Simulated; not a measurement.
**ZnO (P6_3mc): Lu_Zn, q = −1**

Aim: the structure, spin and electronic states of Lu_Zn in ZnO (P6_3mc) with charge −1. The model is a cell of 72 host atoms with 1 Zn taken out and 1 Lu put in.

Method: plane-wave PAW DFT, r2SCAN; relaxation and single points of a defect supercell at fixed charge in a uniform background.

### 1. Set-up

The cell holds 72 atoms: 35 Zn, 36 O and 1 Lu. Its edges and angles: a = 9.705 Å, b = 9.705 Å, c = 10.424 Å, α = 90.0°, β = 90.0°, γ = 120.0°. It derives from ZnO (space group P6_3mc). Nearest the centre at fractional (0.444, 0.556, 0.500): Lu38 at 0.00 Å, O11 at 1.97 Å, O43 at 1.97 Å, O35 at 1.97 Å, O40 at 1.98 Å, Zn9 at 3.21 Å, Zn41 at 3.21 Å, Zn13 at 3.21 Å. The cell carries charge −1.

The host's dielectric constants go in as inputs: (5.30, 5.30, 5.34) for the electrons alone, (10.07, 10.07, 10.93) with the ions, from a response run on this crystal (DFPT, PBEsol) at that run's own cell.

The cell's shortest repeat is 9.7 Å.

### 2. Relaxation, r2SCAN

Each atom starts 0.05 Å or so off its site in a random direction: a symmetric start keeps its symmetry, and would miss off-centre moves and Jahn–Teller distortions. Forces are taken at one point at (¼, ¼, ¼). The cell holds 1 electron more than the neutral one, with a uniform background that keeps it neutral on the whole.

File qm1.relax/input.yaml:

```yaml
crystal:
  lattice:
    - [9.70468648, 0.0, 0.0]
    - [-4.85234324, 8.40450503, 0.0]
    - [0.0, 0.0, 10.424417]
  atoms:
    - { symbol: Zn, position: [0.22222222, 0.11111111, 0.25020876] }
    - { symbol: Zn, position: [0.11111111, 0.22222222, 0.00020876] }
    - { symbol: O, position: [0.22222222, 0.11111111, 0.43994624] }
    - { symbol: O, position: [0.11111111, 0.22222222, 0.18994624] }
    - { symbol: Zn, position: [0.22222222, 0.11111111, 0.75020876] }
    - { symbol: Zn, position: [0.11111111, 0.22222222, 0.50020876] }
    - { symbol: O, position: [0.22222222, 0.11111111, 0.93994624] }
    - { symbol: O, position: [0.11111111, 0.22222222, 0.68994624] }
    - { symbol: Zn, position: [0.22222222, 0.44444444, 0.25020876] }
    - { symbol: Zn, position: [0.11111111, 0.55555556, 0.00020876] }
    - { symbol: O, position: [0.22222222, 0.44444444, 0.43994624] }
    - { symbol: O, position: [0.11111111, 0.55555556, 0.18994624] }
    - { symbol: Zn, position: [0.22222222, 0.44444444, 0.75020876] }
    - { symbol: Zn, position: [0.11111111, 0.55555556, 0.50020876] }
    - { symbol: O, position: [0.22222222, 0.44444444, 0.93994624] }
    - { symbol: O, position: [0.11111111, 0.55555556, 0.68994624] }
    - { symbol: Zn, position: [0.22222222, 0.77777778, 0.25020876] }
    - { symbol: Zn, position: [0.11111111, 0.88888889, 0.00020876] }
    - { symbol: O, position: [0.22222222, 0.77777778, 0.43994624] }
    - { symbol: O, position: [0.11111111, 0.88888889, 0.18994624] }
    - { symbol: Zn, position: [0.22222222, 0.77777778, 0.75020876] }
    - { symbol: Zn, position: [0.11111111, 0.88888889, 0.50020876] }
    - { symbol: O, position: [0.22222222, 0.77777778, 0.93994624] }
    - { symbol: O, position: [0.11111111, 0.88888889, 0.68994624] }
    - { symbol: Zn, position: [0.55555556, 0.11111111, 0.25020876] }
    - { symbol: Zn, position: [0.44444444, 0.22222222, 0.00020876] }
    - { symbol: O, position: [0.55555556, 0.11111111, 0.43994624] }
    - { symbol: O, position: [0.44444444, 0.22222222, 0.18994624] }
    - { symbol: Zn, position: [0.55555556, 0.11111111, 0.75020876] }
    - { symbol: Zn, position: [0.44444444, 0.22222222, 0.50020876] }
    - { symbol: O, position: [0.55555556, 0.11111111, 0.93994624] }
    - { symbol: O, position: [0.44444444, 0.22222222, 0.68994624] }
    - { symbol: Zn, position: [0.55555556, 0.44444444, 0.25020876] }
    - { symbol: Zn, position: [0.44444444, 0.55555556, 0.00020876] }
    - { symbol: O, position: [0.55555556, 0.44444444, 0.43994624] }
    - { symbol: O, position: [0.44444444, 0.55555556, 0.18994624] }
    - { symbol: Zn, position: [0.55555556, 0.44444444, 0.75020876] }
    - { symbol: Lu, position: [0.44444444, 0.55555556, 0.50020876] }
    - { symbol: O, position: [0.55555556, 0.44444444, 0.93994624] }
    - { symbol: O, position: [0.44444444, 0.55555556, 0.68994624] }
    - { symbol: Zn, position: [0.55555556, 0.77777778, 0.25020876] }
    - { symbol: Zn, position: [0.44444444, 0.88888889, 0.00020876] }
    - { symbol: O, position: [0.55555556, 0.77777778, 0.43994624] }
    - { symbol: O, position: [0.44444444, 0.88888889, 0.18994624] }
    - { symbol: Zn, position: [0.55555556, 0.77777778, 0.75020876] }
    - { symbol: Zn, position: [0.44444444, 0.88888889, 0.50020876] }
    - { symbol: O, position: [0.55555556, 0.77777778, 0.93994624] }
    - { symbol: O, position: [0.44444444, 0.88888889, 0.68994624] }
    - { symbol: Zn, position: [0.88888889, 0.11111111, 0.25020876] }
    - { symbol: Zn, position: [0.77777778, 0.22222222, 0.00020876] }
    - { symbol: O, position: [0.88888889, 0.11111111, 0.43994624] }
    - { symbol: O, position: [0.77777778, 0.22222222, 0.18994624] }
    - { symbol: Zn, position: [0.88888889, 0.11111111, 0.75020876] }
    - { symbol: Zn, position: [0.77777778, 0.22222222, 0.50020876] }
    - { symbol: O, position: [0.88888889, 0.11111111, 0.93994624] }
    - { symbol: O, position: [0.77777778, 0.22222222, 0.68994624] }
    - { symbol: Zn, position: [0.88888889, 0.44444444, 0.25020876] }
    - { symbol: Zn, position: [0.77777778, 0.55555556, 0.00020876] }
    - { symbol: O, position: [0.88888889, 0.44444444, 0.43994624] }
    - { symbol: O, position: [0.77777778, 0.55555556, 0.18994624] }
    - { symbol: Zn, position: [0.88888889, 0.44444444, 0.75020876] }
    - { symbol: Zn, position: [0.77777778, 0.55555556, 0.50020876] }
    - { symbol: O, position: [0.88888889, 0.44444444, 0.93994624] }
    - { symbol: O, position: [0.77777778, 0.55555556, 0.68994624] }
    - { symbol: Zn, position: [0.88888889, 0.77777778, 0.25020876] }
    - { symbol: Zn, position: [0.77777778, 0.88888889, 0.00020876] }
    - { symbol: O, position: [0.88888889, 0.77777778, 0.43994624] }
    - { symbol: O, position: [0.77777778, 0.88888889, 0.18994624] }
    - { symbol: Zn, position: [0.88888889, 0.77777778, 0.75020876] }
    - { symbol: Zn, position: [0.77777778, 0.88888889, 0.50020876] }
    - { symbol: O, position: [0.88888889, 0.77777778, 0.93994624] }
    - { symbol: O, position: [0.77777778, 0.88888889, 0.68994624] }
  host:
    repeats: [3, 3, 2]
    atoms:
      - { symbol: Zn, position: [0.66666667, 0.33333333, 0.50041752] }
      - { symbol: Zn, position: [0.33333333, 0.66666667, 0.00041752] }
      - { symbol: O, position: [0.66666667, 0.33333333, 0.87989248] }
      - { symbol: O, position: [0.33333333, 0.66666667, 0.37989248] }
total_charge: -1
basis:
  ecutwfc: 500
  xc_grid: 2
hamiltonian:
  xc: r2scan
  pseudopotentials: { kind: paw, paw: { folder: soft_1 } }
kpoints:
  mp_grid: { grid: [1, 1, 1], shift: [0.25, 0.25, 0.25] }
scf:
  occupations: { method: fixed }
  max_iter: 100
output:
  forces: true
  charged_corrections:
    epsilon: [5.3, 5.3, 5.34]
    static_epsilon: [10.07, 10.07, 10.93]
    defect_position: [0.444444, 0.555556, 0.500209]
relax:
  f_tol: 0.02
  max_steps: 80
  random_displacement: { amplitude: 0.05, seed: 1382 }
checkpoint:
  write: "../qm1.relax.run"
  compress: false
  write_wavefunctions: true
  write_every: 100000
```

Launch:

```bash
dft run input.yaml --threads 4 --pin off --max-ram 15073MiB --backend cpu --events-out ev --progress --plain --runs-dir out
```

Numbers of over 12 decimals in the logs are rounded to 6 here.

The program printed:

```text
[... repeated set-up lines and file paths are left out, and long positions are rounded to six places ...]
Engine: dft, aarch64-unknown-linux-gnu
Pseudopotentials: kind: paw
Pseudopotential: Zn, paw, valence charge 12, recommended cutoff 500 eV (meta_gga), soft_1/Zn.paw
Pseudopotential: O, paw, valence charge 6, recommended cutoff 500 eV (meta_gga), soft_1/O.paw
Pseudopotential: Lu, paw, valence charge 25, recommended cutoff 500 eV (meta_gga), soft_1/Lu.paw
Functional definition: r2SCAN
  parameter k0 = 0.174
  parameter k1 = 0.065
  parameter a1 = 4.9479
  exchange = r2scan_x(k0 = k0, k1 = k1, a1 = a1)
  correlation = r2scan_c
Crystal: 72 atoms, lattice volume = 850.248 Å³
Basis set: ecut = 500 eV, 21561 PW (Γ), exchange–correlation on 144×144×160 points (8 copies of the dense FFT grid, shifted against one another)
Bands: 403, of which v1, the nominal top of the filled ones, is band 331 counted from 1 (330 counted from 0)
Symmetry: 1 space group operations
k-points: 1
Non-local potential: Zn, projectors of the file, l = 0: 2, l = 1: 2, l = 2: 3, l = 3: 1
Non-local potential: O, projectors of the file, l = 0: 2, l = 1: 2, l = 2: 1
Non-local potential: Lu, projectors of the file, l = 0: 3, l = 1: 2, l = 2: 2, l = 3: 3
PAW form: soft (Blöchl's): semilocal exchange-correlation on the pseudo side does not see the compensation charge
PAW frozen core: Zn, regenerated for the run's functional (the file was generated under x = pbe(κ = 0.804, μ = 0.219515), c = pbe(β = 0.066725))
PAW frozen core: O, regenerated for the run's functional (the file was generated under x = pbe(κ = 0.804, μ = 0.219515), c = pbe(β = 0.066725))
PAW frozen core: Lu, regenerated for the run's functional (the file was generated under x = pbe(κ = 0.804, μ = 0.219515), c = pbe(β = 0.066725))
PAW one-centre angular grid: Zn, 590 points (default); XC on 160 Gauss nodes
PAW one-centre angular grid: O, 302 points (default); XC on 160 Gauss nodes
PAW one-centre angular grid: Lu, 974 points (default); XC on 160 Gauss nodes
Initial density: superposition of atomic densities (chi_scale 0.1, normalization cell, long waves kept (reshape's long-wave potential 0.31 eV rms))
Initial wavefunctions: pseudopotential atomic-orbital guess
Functional: x = r2scan, c = r2scan; τ floored in thin density (d = 2e-4 eV/Å³)
SCF iter   1: F=—  HF=-151647.141922 eV  |F-HF|=—  |Δ(HF+E_count)|=         —  Δρ=1.16e-1  dr2=8.00e1  dr2_τ=2.30e0  ethr=3.10e-3  ⟨swp⟩=5.0  Hψ=1406  notcnv=0  defer=64
preconditioner: auto → Resta (q_TF=auto, 2.617 Å⁻¹)  ε∞=6.1  [insulator: Δε(μ)=0.063 eV  Ē_g=14.443 eV  n_scr=242 (ndim 8)  ℏωp=32.6 eV  f_vac=0.000  ε∞_Penn≈6.1]
SCF iter   2: F=—  HF=-151629.957956 eV  |F-HF|=—  |Δ(HF+E_count)|=    1.72e1  Δρ=3.02e-2  dr2=8.79e0  dr2_τ=4.65e-1  ethr=3.10e-3  ⟨swp⟩=4.0  Hψ=1150  notcnv=0  defer=69
SCF iter   3: F=—  HF=-151628.613583 eV  |F-HF|=—  |Δ(HF+E_count)|=    1.34e0  Δρ=2.24e-2  dr2=4.20e0  dr2_τ=9.30e-2  ethr=1.33e-3  ⟨swp⟩=6.0  Hψ=1153  notcnv=0  defer=70
SCF iter   4: F=—  HF=-151628.160926 eV  |F-HF|=—  |Δ(HF+E_count)|=   4.53e-1  Δρ=8.93e-3  dr2=4.48e-1  dr2_τ=4.42e-2  ethr=6.34e-4  ⟨swp⟩=5.0  Hψ=802  notcnv=0  defer=70
SCF iter   5: F=—  HF=-151628.179297 eV  |F-HF|=—  |Δ(HF+E_count)|=   1.84e-2  Δρ=5.77e-3  dr2=1.80e-1  dr2_τ=6.36e-3  ethr=6.76e-5  ⟨swp⟩=6.0  Hψ=897  notcnv=0  defer=70
SCF iter   6: F=—  HF=-151628.243884 eV  |F-HF|=—  |Δ(HF+E_count)|=   6.46e-2  Δρ=2.32e-3  dr2=4.97e-2  dr2_τ=2.66e-3  ethr=2.72e-5  ⟨swp⟩=4.0  Hψ=742  notcnv=0  defer=70
SCF iter   7: F=—  HF=-151628.245682 eV  |F-HF|=—  |Δ(HF+E_count)|=   1.80e-3  Δρ=8.24e-4  dr2=6.46e-3  dr2_τ=3.32e-4  ethr=7.51e-6  ⟨swp⟩=3.0  Hψ=1107  notcnv=0  defer=70
SCF iter   8: F=—  HF=-151628.245768 eV  |F-HF|=—  |Δ(HF+E_count)|=   8.54e-5  Δρ=4.60e-4  dr2=1.96e-3  dr2_τ=3.71e-5  ethr=9.76e-7  ⟨swp⟩=2.0  Hψ=667  notcnv=0  defer=70
SCF iter   9: F=—  HF=-151628.245805 eV  |F-HF|=—  |Δ(HF+E_count)|=   3.79e-5  Δρ=1.96e-4  dr2=1.94e-4  dr2_τ=1.50e-5  ethr=2.96e-7  ⟨swp⟩=3.0  Hψ=671  notcnv=0  defer=70
SCF iter  10: F=—  HF=-151628.245733 eV  |F-HF|=—  |Δ(HF+E_count)|=   7.23e-5  Δρ=6.47e-5  dr2=2.52e-5  dr2_τ=1.54e-6  ethr=2.93e-8  ⟨swp⟩=2.0  Hψ=663  notcnv=0  defer=70
SCF iter  11: F=-151628.245734 eV  HF=-151628.245744 eV  |F-HF|=1.02e-5  |Δ(HF+E_count)|=   1.13e-5  Δρ=3.93e-5  dr2=8.38e-6  dr2_τ=6.24e-7  ethr=1.51e-9  ⟨swp⟩=6.0  Hψ=1664  notcnv=0
SCF 1 converged in 11 iterations: F = -151628.245734 eV  dr2 = 8.38e-6
  greatest PAW one-centre occupation: 0.998 electrons in one spin orbital (limit 2), on the Lu atom at site 37 (counted from 0), in its partial waves of l = 0
relax step   1: F+E_penalty+E_count = -151628.24573429 eV  Δ(F+E_penalty+E_count) = +0.000e0 eV  max|allowed force component| = 1.485e0 eV/Å  Δτ_max = 0.0000 Å  (11 SCF iters, dr2 threshold 1.00e-5 eV, accepted)
[... the SCF cycles and remarks between the steps are left out from here to the last step ...]
relax step   2: F+E_penalty+E_count = -151629.30589980 eV  Δ(F+E_penalty+E_count) = -1.060e0 eV  max|allowed force component| = 7.988e-1 eV/Å  Δτ_max = 0.0752 Å  (7 SCF iters, dr2 threshold 1.00e-4 eV, accepted)
relax step   3: F+E_penalty+E_count = -151629.84500030 eV  Δ(F+E_penalty+E_count) = -5.391e-1 eV  max|allowed force component| = 8.835e-2 eV/Å  Δτ_max = 0.0996 Å  (7 SCF iters, dr2 threshold 3.99e-5 eV, accepted)
relax step   4: F+E_penalty+E_count = -151629.84250153 eV  Δ(F+E_penalty+E_count) = +2.499e-3 eV  max|allowed force component| = 2.016e-1 eV/Å  Δτ_max = 0.0197 Å  (8 SCF iters, dr2 threshold 4.88e-7 eV, rejected (line search))
relax step   5: F+E_penalty+E_count = -151629.84724277 eV  Δ(F+E_penalty+E_count) = -2.242e-3 eV  max|allowed force component| = 2.840e-2 eV/Å  Δτ_max = 0.0098 Å  (9 SCF iters, accepted)
SCF iter   1: F=—  HF=-151629.846560 eV  |F-HF|=—  |Δ(HF+E_count)|=         —  Δρ=3.19e-4  dr2=4.98e-4  dr2_τ=1.59e-3  ethr=3.90e-7  ⟨swp⟩=5.0  Hψ=920  notcnv=0  defer=70
SCF iter   2: F=—  HF=-151629.847065 eV  |F-HF|=—  |Δ(HF+E_count)|=   5.05e-4  Δρ=1.69e-4  dr2=1.10e-4  dr2_τ=3.89e-6  ethr=7.52e-8  ⟨swp⟩=2.0  Hψ=773  notcnv=0  defer=70
SCF iter   3: F=—  HF=-151629.847054 eV  |F-HF|=—  |Δ(HF+E_count)|=   1.14e-5  Δρ=6.01e-5  dr2=2.29e-5  dr2_τ=2.96e-6  ethr=1.66e-8  ⟨swp⟩=2.0  Hψ=667  notcnv=0  defer=69
SCF iter   4: F=—  HF=-151629.847780 eV  |F-HF|=—  |Δ(HF+E_count)|=   7.26e-4  Δρ=1.79e-5  dr2=2.15e-6  dr2_τ=1.16e-7  ethr=3.46e-9  ⟨swp⟩=2.0  Hψ=666  notcnv=0  defer=68
SCF iter   5: F=—  HF=-151629.847781 eV  |F-HF|=—  |Δ(HF+E_count)|=   1.57e-7  Δρ=5.44e-6  dr2=2.99e-7  dr2_τ=9.24e-9  ethr=3.24e-10  ⟨swp⟩=2.0  Hψ=667  notcnv=0  defer=68
SCF iter   6: F=—  HF=-151629.847781 eV  |F-HF|=—  |Δ(HF+E_count)|=   2.04e-8  Δρ=3.86e-6  dr2=1.18e-7  dr2_τ=2.26e-9  ethr=1.51e-11  ⟨swp⟩=5.0  Hψ=1649  notcnv=0
SCF iter   7: F=-151629.847781 eV  HF=-151629.847781 eV  |F-HF|=2.40e-8  |Δ(HF+E_count)|=   2.43e-8  Δρ=1.71e-6  dr2=2.72e-8  dr2_τ=7.12e-10  ethr=1.51e-11  ⟨swp⟩=5.0  Hψ=1413  notcnv=0
SCF 6 converged in 7 iterations: F = -151629.847781 eV  dr2 = 2.72e-8
relax step   6: F+E_penalty+E_count = -151629.84778058 eV  Δ(F+E_penalty+E_count) = -5.378e-4 eV  max|allowed force component| = 4.429e-3 eV/Å  Δτ_max = 0.0025 Å  (7 SCF iters, accepted)
NSCF: frozen V_eff on 1 k-points
the band table was solved once a step of the walk had ended and its energy, with any forces and stress, was formed, with the checks that follow a solve (1589 applications of the Hamiltonian). They found nothing against the state; [...]
iter 1 solved again at ethr=4.09e-12 eV; its pass at ethr=3.10e-3 eV (dr2=2.71e-8 eV) is discarded
SCF iter   1: F=—  HF=-151629.847781 eV  |F-HF|=—  |Δ(HF+E_count)|=         —  Δρ=1.71e-6  dr2=2.71e-8  dr2_τ=7.13e-10  ethr=4.09e-12  ⟨swp⟩=3.0  Hψ=1451  notcnv=0
SCF iter   2: F=-151629.847781 eV  HF=-151629.847781 eV  |F-HF|=8.09e-9  |Δ(HF+E_count)|=   5.30e-9  Δρ=8.88e-7  dr2=1.22e-8  dr2_τ=3.38e-10  ethr=4.09e-12  ⟨swp⟩=4.0  Hψ=1398  notcnv=0
SCF 7 converged in 2 iterations: F = -151629.847781 eV  dr2 = 1.22e-8
NSCF: frozen V_eff on 1 k-points
the band table was solved once a step of the walk had ended and its energy, with any forces and stress, was formed, with the checks that follow a solve (1190 applications of the Hamiltonian). They found nothing against the state; [...]
SCF converged after 2 iterations
Free energy (F): -151629.847781 eV
Harris-Foulkes:  -151629.847781 eV  (|F-HF|=8.09e-9)
Internal energy: -151629.847781 eV  (E = F + TS)
E sigma→0 (E₀):  -151629.847781 eV
Fermi energy:    9.825421 eV
--- Per-component energies (eV) ---
  E_band       = 906.895886
  E_kinetic    = 11649.386719
  E_local      = -85143.312866  (includes V_loc(G=0)·N_el)
  E_nonlocal   = 31655.943506
  E_hartree    = 32446.804099
  E_xc         = -5200.044697
  E_vxc        = -5748.576524  (∫ρ·V_xc dr)
  E_paw        = -80514.975799  (= ΣΔE_a)
  E_vpaw       = -16738.410496  (= ΣTr[D̂ρ^β])
  E_aug_tail   = 0.011625  (compensation charges beyond the density's cutoff)
  E_vtau       = 338.250807  (kinetic-family band-sum trace: ∫τ·v_τ [+ j·A + Jᵃ·Aᵃ] dr)
  E_ewald      = -56516.792003
  E_core_change = -6.868366  (= ΣΔE_core)
  E_smearing   = -0.000000  (= −TS)
  E_closure    = -0.000000  (closes the sum)
  E_deformation_potential = -14.546355  (in the stress; not in F)
  Σ components = -151629.847781   (vs F -151629.847781, Δ=0.00e0)
--- Forces (eV/Å), atoms counted from 1 ---
  atom   1  Zn    -0.00148778     0.00023619     0.00006263
  atom   2  Zn     0.00056637    -0.00101156    -0.00044973
  [... 6 atoms left out ...]
  atom   9  Zn    -0.00259167    -0.00366352    -0.00257957
  [... 1 atom left out ...]
  atom  11  O      0.00242155    -0.00064603     0.00244370
  [... 1 atom left out ...]
  atom  13  Zn    -0.00077057     0.00159729     0.00160229
  [... 19 atoms left out ...]
  atom  33  Zn     0.00072531    -0.00296054     0.00033262
  [... 1 atom left out ...]
  atom  35  O     -0.00193282     0.00149539     0.00370269
  [... 2 atoms left out ...]
  atom  38  Lu     0.00204634    -0.00057603    -0.00315663
  [... 1 atom left out ...]
  atom  40  O      0.00119530     0.00029070    -0.00190670
  atom  41  Zn     0.00188677     0.00177619    -0.00141985
  [... 1 atom left out ...]
  atom  43  O      0.00076907    -0.00070910     0.00472574
  [... 1 atom left out ...]
  atom  45  Zn     0.00209407    -0.00026854     0.00015043
  [... 27 atoms left out ...]
  max |Σ_I F_I| component: 2.14e-2 eV/Å
--- Charged-cell corrections in eV (Makov–Payne, q = -1.000 e, ε = [10.070, 10.070, 10.930]) ---
  F (periodic)     = -151629.847781  (uncorrected; the corrections below are reported, never added to it)
  E_corr1          = +0.209311  (monopole, q²α_M/2ε̄L, of the cell on which ε is isotropic)
  F Makov-Payne    = -151629.638469  (F + E_corr1; no measured alignment; for a localised charge, not one spread in a band: unchecked)
  no potential alignment in this run, which stands beside a crystal: run the host's input off dft write-host-input, and read the two finished runs by dft place-levels (neither reads a slab, a wire or a sheet, whose cell leaves a vacuum)
--- Band table (eV) ---
  k-point 0: bands = ["-48.3054", "-18.7300", "-18.7273", "-18.6884", [... 395 left out ...] "17.7517", "17.8421", "17.9177", "18.0858"]
--- Relaxed structure (6 steps of the walk, 5 accepted, 0 SCFs on fresh bases) ---
  F+E_penalty+E_count = -151629.84778058 eV   max|allowed force component| = 4.429e-3 eV/Å
  atoms:
    - { symbol: Zn, position: [0.221474, 0.110521, 0.249889] }
    - { symbol: Zn, position: [0.110101, 0.219736, -0.000680] }
    [... 6 atoms left out ...]
    - { symbol: Zn, position: [0.214099, 0.440851, 0.243414] }
    [... 1 atom left out ...]
    - { symbol: O, position: [0.208110, 0.437344, 0.435959] }
    [... 1 atom left out ...]
    - { symbol: Zn, position: [0.217660, 0.442679, 0.757378] }
    [... 19 atoms left out ...]
    - { symbol: Zn, position: [0.559102, 0.440932, 0.243558] }
    [... 1 atom left out ...]
    - { symbol: O, position: [0.562640, 0.437855, 0.436483] }
    [... 2 atoms left out ...]
    - { symbol: Lu, position: [0.443857, 0.555237, 0.495221] }
    [... 1 atom left out ...]
    - { symbol: O, position: [0.443933, 0.555633, 0.696091] }
    - { symbol: Zn, position: [0.558930, 0.785464, 0.243286] }
    [... 1 atom left out ...]
    - { symbol: O, position: [0.562471, 0.791140, 0.435949] }
    [... 1 atom left out ...]
    - { symbol: Zn, position: [0.556976, 0.781994, 0.757395] }
    [... 27 atoms left out ...]
```

Wall time 3.9 min (4 threads of Arm Neoverse V2, shared host); peak memory 2.9 GiB; 15 min of CPU time.

The steps of the relaxation:

| step | energy less that of the first step (eV) | largest force component (eV/Å) |
| --- | --- | --- |
| 1 | 0.0000 | 1.4849 |
| 2 | -1.0602 | 0.7988 |
| 3 | -1.5993 | 0.0883 |
| 4 | -1.5968 | 0.2016 |
| 5 | -1.6015 | 0.0284 |
| 6 | -1.6020 | 0.0044 |

Relaxation step 4 was tried and not accepted.

The atoms that moved most (Å, from the sites as typed, ahead of the random displacement, the mean shift of all atoms taken out):

| atom | dx | dy | dz | length |
| --- | --- | --- | --- | --- |
| O11 | -0.100 | -0.060 | -0.041 | 0.124 |
| O35 | 0.103 | -0.056 | -0.036 | 0.123 |
| O36 | -0.003 | 0.000 | 0.122 | 0.122 |
| O43 | 0.005 | 0.112 | -0.041 | 0.119 |
| Zn9 | -0.059 | -0.031 | -0.071 | 0.097 |
| Zn41 | -0.002 | 0.064 | -0.072 | 0.096 |
| Zn33 | 0.054 | -0.030 | -0.069 | 0.093 |
| Zn37 | 0.028 | -0.016 | 0.077 | 0.084 |

The largest force component ends at 0.0044 eV/Å, within the tolerance of 0.02 eV/Å. The energy fell by 1.60 eV, counted from the randomly displaced start.

Neighbours of Lu38 at the end:

| atom | distance (Å) |
| --- | --- |
| O11 | 2.075 |
| O43 | 2.077 |
| O35 | 2.077 |
| O40 | 2.094 |
| O36 | 3.061 |
| Zn33 | 3.256 |
| Zn9 | 3.259 |
| Zn41 | 3.262 |
| Zn14 | 3.292 |
| Zn46 | 3.294 |
| Zn6 | 3.297 |
| Zn30 | 3.298 |
| Zn70 | 3.304 |
| Zn62 | 3.305 |

(Continued in part 2 of 2.)

[Logs are printed without paths, hosts, clocks, repeated set-up lines and the standing remarks that a program may print on its own settings, such as how far it seeks lower states.]

[Hosts, paths, dates, database ids (printed as entryN), source tags and the programs' standing remarks are cut or masked in the printed files.]

[A defect's name tells the site on which it was built; relaxed atoms can leave that site.]

[For some hosts the program warned that the k-mesh of the response run may be too coarse for force constants and the static dielectric constant; such warnings are not shown here.]
